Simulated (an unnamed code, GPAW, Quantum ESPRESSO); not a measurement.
# Angle-resolved view of monolayer H-WS2, part 3 of 9

How far below the vacuum do the levels of monolayer H-WS2 lie, and where along the normal do they sit?

What experiments report for this system:
- Spin–orbit splitting, valence band splitting at K: 0.42 eV (k-resolved PEEM (microARPES), EDC fits; transferred single layer on hBN flake, annealed in UHV). “Imaging microscopic electronic contrasts at the interface of single-layer WS2 with oxide and boron nitride substrates”, 2019, arxiv:1903.10400.
- Band energy, valence band maximum at K above the local valence band maximum at Gamma: 0.2 eV (k-resolved PEEM (microARPES), EDC fits; transferred single layer; same offset found on SiO2, TiO2 and hBN; one value quoted for all three substrates (hBN, SiO2, TiO2); bands strongly broadened on the oxides). “Imaging microscopic electronic contrasts at the interface of single-layer WS2 with oxide and boron nitride substrates”, 2019, arxiv:1903.10400.
- Band energy, valence band top at K above that at Gamma, twist angle 16 deg: 0.25 eV (nano-ARPES; CVD monolayer flake 3 transferred onto epitaxial graphene; 70 K; Strained flake on graphene; this energy difference is strain sensitive and was used to determine the strain from DFT). “Strain and Spin-Orbit Coupling Engineering in Twisted WS2/Graphene Heterobilayer”, 2021, pmc:8625993.

unnamed code, Quantum ESPRESSO 7.5 and GPAW 26.7.0; DFT, PBEsol, plane-wave PAW, default files, scalar-relativistic (the session's first sound run).

So far, gap on the k-mesh (eV): step 3 (relaxation) 1.71.

## Step 4: Layer-resolved bands, DOS and potential (continued)

Window up to 6.2 eV. Shell moments, by row:

| element | shell | occupied states an atom | centre of occupied part (eV) | rms width of occupied part (eV) | centre up to the window's top (eV) | rms width up to the window's top (eV) |
| --- | --- | --- | --- | --- | --- | --- |
| S | 3s | 1.767 | -11.72 | 3.103 | -10.6 | 5.051 |
| S | 3p | 4.274 | -3.506 | 2.006 | -1.788 | 3.515 |
| W | 6s | 0.6109 | -9.483 | 4.637 | -4.077 | 7.932 |
| W | 6p* | 0.3326 | -4.001 | 3.377 | 3.143 | 4.07 |
| W | 5d | 4.966 | -3.822 | 3.266 | -0.4326 | 4.302 |

Recipe: projected DOS times atomic cross section and asymmetry factor (linear light, 0° from the polarisation), occupied states only, Fermi edge at 20 K, a Lorentzian width of 0.05 eV growing by 0 eV per eV of binding energy, and a resolution of 0.1 eV. Each atom is damped by exp[−depth/(λ cos θ)], θ = 30° from the normal, λ from the universal curve. Curves are cut 10 eV under the photon energy, above any shell that the free atom's threshold puts out of reach, or at the lower edge of the window: 11.2 eV at 21.2 eV, 16.6 eV at 60 eV, 16.6 eV at 1486.7 eV, 16.6 eV at 5414.7 eV and 16.6 eV at 9251.7 eV. A star in tables and legends marks shells that hold the states left over by the projection (1.3 % of the filled ones), a stand-in for orbitals that the files don't project on. Matrix elements of the solid and inelastic losses aren't modelled, nor non-dipole terms, which matter above 3 keV.

Share of each shell in the spectrum's area (%), by photon energy:

| shell | 21.2 eV | 60 eV | 1486.7 eV | 5414.7 eV | 9251.7 eV |
| --- | --- | --- | --- | --- | --- |
| S 3s | 0.0 | 19.0 | 32.2 | 35.9 | 41.0 |
| S 3p | 44.3 | 28.9 | 14.2 | 3.6 | 2.2 |
| W 6s | 0.0 | 0.2 | 1.3 | 3.7 | 6.4 |
| W 5d | 55.3 | 51.8 | 52.0 | 56.1 | 49.4 |

Cross sections used, in Mb an electron:

| shell | 21.2 eV | 60 eV | 1486.7 eV | 5414.7 eV | 9251.7 eV |
| --- | --- | --- | --- | --- | --- |
| S 3s | - | 0.19 | 9.8e-4 | 4.3e-5 | 1.0e-5 |
| S 3p | 1.1 | 0.18 | 2.5e-4 | 3.5e-6 | 5.0e-7 |
| W 6s | 0.033 | 0.014 | 2.4e-4 | 2.6e-5 | 9.4e-6 |
| W 5d | 5.5 | 0.55 | 0.0015 | 6.4e-5 | 1.2e-5 |

Regions along c: top from 10.2 to 14.6 Å, middle from 8.5 to 9.7 Å.

States with weight above 0.08 nearest the zero at K of the zone, within the window kept, -6.6 to 4.7 eV (levels that the program groups as degenerate share a row):

| E (eV) | weight, total | weight, top | weight, middle |
| --- | --- | --- | --- |
| -5.87 | 1.00 | 0.24 | 0.18 |
| -5.43 | 1.00 | 0.31 | 0.08 |
| -4.57 | 1.00 | 0.27 | 0.21 |
| -3.92 | 1.00 | 0.27 | 0.34 |
| -3.26 | 1.00 | 0.39 | 0.04 |
| -2.33 | 1.00 | 0.30 | 0.18 |
| -0.05 | 1.00 | 0.11 | 0.66 |
| 1.71 | 1.00 | 0.04 | 0.63 |
| 3.38 | 1.00 | 0.26 | 0.32 |
| 4.08 | 1.00 | 0.13 | 0.61 |

States with weight above 0.08 nearest the zero at Γ of the zone, within the window kept, -6.6 to 4.7 eV (levels that the program groups as degenerate share a row):

| E (eV) | weight, total | weight, top | weight, middle |
| --- | --- | --- | --- |
| -6.40 | 1.00 | 0.23 | 0.40 |
| -2.98 | 2.00 | 0.25 | 1.05 |
| -2.06 | 1.00 | 0.32 | 0.09 |
| -1.71 | 2.00 | 0.40 | 0.52 |
| 0.00 | 1.00 | 0.21 | 0.27 |
| 2.87 | 2.00 | 0.49 | 0.52 |
| 3.09 | 2.00 | 0.60 | 0.64 |

States with weight above 0.08 nearest the zero at M of the zone, within the window kept, -6.6 to 4.7 eV (levels that the program groups as degenerate share a row):

| E (eV) | weight, total | weight, top | weight, middle |
| --- | --- | --- | --- |
| -6.57 | 1.00 | 0.28 | 0.18 |
| -5.18 | 1.00 | 0.34 | 0.09 |
| -4.47 | 1.00 | 0.24 | 0.36 |
| -3.51 | 1.00 | 0.21 | 0.23 |
| -2.08 | 1.00 | 0.32 | 0.14 |
| -1.32 | 1.00 | 0.33 | 0.11 |
| -0.95 | 1.00 | 0.17 | 0.42 |
| 2.79 | 1.00 | 0.04 | 0.82 |
| 3.27 | 1.00 | 0.08 | 0.61 |
| 4.03 | 1.00 | 0.21 | 0.27 |

The largest force component on a free atom is 0.050 eV/Å, a little over the usual target of 0.03 eV/Å.

## Step 5: With spin–orbit coupling

This step: DFT, PBEsol, plane-wave PAW, default files, with spin-orbit coupling (unnamed code).

Spin–orbit coupling splits and shifts levels of heavy atoms, so the bands are solved again with spinors.

File input.yaml:

```yaml
crystal:
  lattice:
    - [3.1829541698, 0.0, 0.0]
    - [-1.5914770849, 2.7565191702, 0.0]
    - [0.0, 0.0, 18.1191469069]
  atoms:
    - { symbol: S, position: [0.3333333331, 0.6666666669, 0.5855927652] }
    - { symbol: W, position: [-2.0e-10, 2.0e-10, 0.499995457] }
    - { symbol: S, position: [0.3333333331, 0.6666666669, 0.4143981488] }
kpoints:
  mp_grid: { grid: [12, 12, 1] }
  band_path:
    path:
      - [0.3333333333333, 0.3333333333333, 0.0]
      - [0.0, 0.0, 0.0]
      - [0.5, 0.0, 0.0]
      - [0.3333333333333, 0.3333333333333, 0.0]
    npoints: 20
scf:
  occupations: { method: fermi_dirac, width: 0.02 }
  n_extra_bands: 16
hamiltonian:
  xc: pbesol
  pseudopotentials: { kind: paw_fr }
output:
  forces: true
  write_potential: true
  volumetric_format: []
  fatbands: true
magnetization:
  noncollinear: true
  spin_orbit: true
```

Launch:

```console
$ dft run input.yaml --threads 4 --pin off --max-ram 12288MiB --backend cpu --events-out ev --progress --plain --runs-dir out
```

Numbers of over 12 decimals in the logs are rounded to 6 here.

The log of the run:

```text
[...]
non-collinear run that drives no moment, with spin-orbit: no starting moment large enough to seed its density (crystal.atoms[].spin), no starting occupations that ask for one, no magnetisation constraint and no magnetic field, so the semilocal B_xc is pinned to zero
Crystal: 3 atoms, lattice volume = 158.975 Å³
Basis set: ecut = 420 eV, 3121 PW (Γ), exchange–correlation on 48×48×250 points (8 copies of the dense FFT grid, shifted against one another)
Bands: 42, of which v1, the nominal top of the filled ones, is band 26 counted from 1 (25 counted from 0)
Symmetry: 12 space group operations + 12 with time reversal
[...]
k-points: 19 of 144 (time reversal used)
Projection manifold: j_resolved (fully-relativistic pseudo-atomic orbitals)
[...]
SCF iter   1: F=—  HF=-12053.566486 eV  |F-HF|=—  |Δ(HF+E_count)|=         —  Δρ=2.63e-2  dr2=1.22e0  dr2_m=0.00e0 (ungated)  ethr=3.10e-3  |M|=0.00e0 ∫|m|=0.00e0 μB  |m|>n=0.0e0 m-floor=0.0e0 τ_xc=0.0e0  β_m=0.30  ⟨swp⟩=12.5  Hψ=5808  notcnv=0  defer=45
[...]
SCF iter   8: F=-12053.158248 eV  HF=-12053.158248 eV  |F-HF|=6.61e-9  |Δ(HF+E_count)|=   2.14e-7  Δρ=5.45e-6  dr2=1.73e-8  dr2_m=0.00e0 (ungated)  ethr=3.85e-10  |M|=0.00e0 ∫|m|=0.00e0 μB  |m|>n=0.0e0 m-floor=0.0e0 τ_xc=0.0e0  ⟨swp⟩=23.5  Hψ=8601  notcnv=0
SCF 1 converged in 8 iterations: F = -12053.158248 eV  dr2 = 1.73e-8
[...]
WARN: The output density's exchange-correlation potential varies sharply where the density is thin. Do not read a vacuum level from v_tot or v_xc, or from such a field of the output density. On a cell that repeats whose density bears no net charge and no dipole along the vacuum's axis use v_es (v_loc + v_h of the components); under efield.dipole_correction with no amplitude use v_es + v_field, which holds any externa [...]
SCF converged after 8 iterations
Magnetization: |M| = 0.0000 μB,  M = (+0.0000, +0.0000, +0.0000) μB
Absolute magnetization: 0.0000 μB (∫|m|)
  site 0: m = (+0.0000, +0.0000, +0.0000) μB, |m| = 0.0000 μB  (R = 0.99 Å)
  site 1: m = (+0.0000, +0.0000, +0.0000) μB, |m| = 0.0000 μB  (R = 0.99 Å)
  site 2: m = (+0.0000, +0.0000, +0.0000) μB, |m| = 0.0000 μB  (R = 0.99 Å)
Free energy (F): -12053.158248 eV
[...]
Internal energy: -12053.158248 eV  (E = F + TS)
E sigma→0 (E₀):  -12053.158248 eV
Fermi energy:    0.793784 eV
[...]
--- Forces (eV/Å), atoms counted from 1 ---
  atom   1  S      0.00000000    -0.00000000     0.04576043
  atom   2  W      0.00000000     0.00000000     0.00000000
  atom   3  S      0.00000000    -0.00000000    -0.04576043
  max |Σ_I F_I| component: 9.25e-18 eV/Å
--- Band table (eV; the first three rows and the last of 19) ---
  k-point 0: bands = [... 22 lower, -1.7381, -1.7381, -0.1082, -0.1082, 2.6547, 2.6547, 2.7264, 2.7264, ... 12 higher]
  k-point 1: bands = [... 22 lower, -1.5654, -1.5654, -0.1772, -0.1772, 2.5313, 2.5313, 2.7031, 2.7031, ... 12 higher]
  k-point 2: bands = [... 22 lower, -1.5214, -1.5214, -0.4687, -0.4687, 2.2073, 2.2073, 2.6364, 2.6364, ... 12 higher]
  k-point 18: bands = [... 22 lower, -2.5003, -2.4299, -0.3902, 0.0417, 1.5507, 1.5768, 3.2120, 3.2391, ... 12 higher]
```

Elapsed: 19 s, on 4 threads of Intel Xeon 6975P-C (Granite Rapids), shared host; peak memory 0.99 GiB.

Numbers from this step:

```
free energy                                                         : -12053.1582 eV
Fermi energy                                                        : 0.7938 eV
gap on the k-mesh                                                   : 1.509 eV
gap on the path                                                     : 1.509 eV
least direct gap on the path                                        : 1.509 eV
valence top on path                                                 : 0 eV
ionisation potential, upper face                                    : 5.575 eV
upper vacuum level less the lowest empty level (Kohn–Sham affinity) : 4.066 eV
ionisation potential, lower face                                    : 5.575 eV
```

Electronic bands along the path, in eV, zero at the valence-band maximum; v1 is the highest filled band, c1 the lowest empty one:

| point | v4 | v3 | v2 | v1 | c1 | c2 | c3 | c4 |
| --- | --- | --- | --- | --- | --- | --- | --- | --- |
| K | -2.54 | -2.47 | -0.43 | 0.00 | 1.51 | 1.53 | 3.17 | 3.20 |
| halfway | -1.54 | -1.48 | -1.17 | -0.95 | 1.72 | 2.00 | 2.56 | 2.57 |
| Γ | -1.78 | -1.78 | -0.15 | -0.15 | 2.61 | 2.61 | 2.69 | 2.69 |
| halfway | -1.78 | -1.78 | -1.03 | -1.03 | 2.10 | 2.10 | 2.44 | 2.44 |
| M | -1.55 | -1.55 | -1.07 | -1.07 | 2.54 | 2.54 | 3.13 | 3.13 |
| halfway | -2.27 | -2.27 | -0.83 | -0.49 | 2.17 | 2.38 | 3.09 | 3.55 |
| K | -2.54 | -2.47 | -0.43 | 0.00 | 1.51 | 1.53 | 3.17 | 3.20 |

Side by side:

| quantity | this run | base run | difference |
| --- | --- | --- | --- |
| ionisation potential, upper face (eV) | 5.5746 | 5.7518 | -0.177 |
| upper vacuum level less the lowest empty level (Kohn–Sham affinity) (eV) | 4.0657 | 4.0374 | 0.0283 |
| gap on the k-mesh (eV) | 1.5090 | 1.7144 | -0.205 |

The two runs differ clearly in the gap on the k-mesh: 1.51 eV against 1.71 eV.

(Continued in part 4 of 9.)

[Logs are printed without paths, hosts, clocks, repeated set-up lines and the standing remarks that a program may print on its own settings, such as how far it seeks lower states.]

[Hosts, paths, dates, database ids (printed as entryN), source tags and the programs' standing remarks are cut or masked in the printed files.]

[Maps of the electrostatic potential energy from the unnamed code leave out the sawtooth potential of an applied field or a dipole correction, so their vacuum need not be flat; work functions include it.]
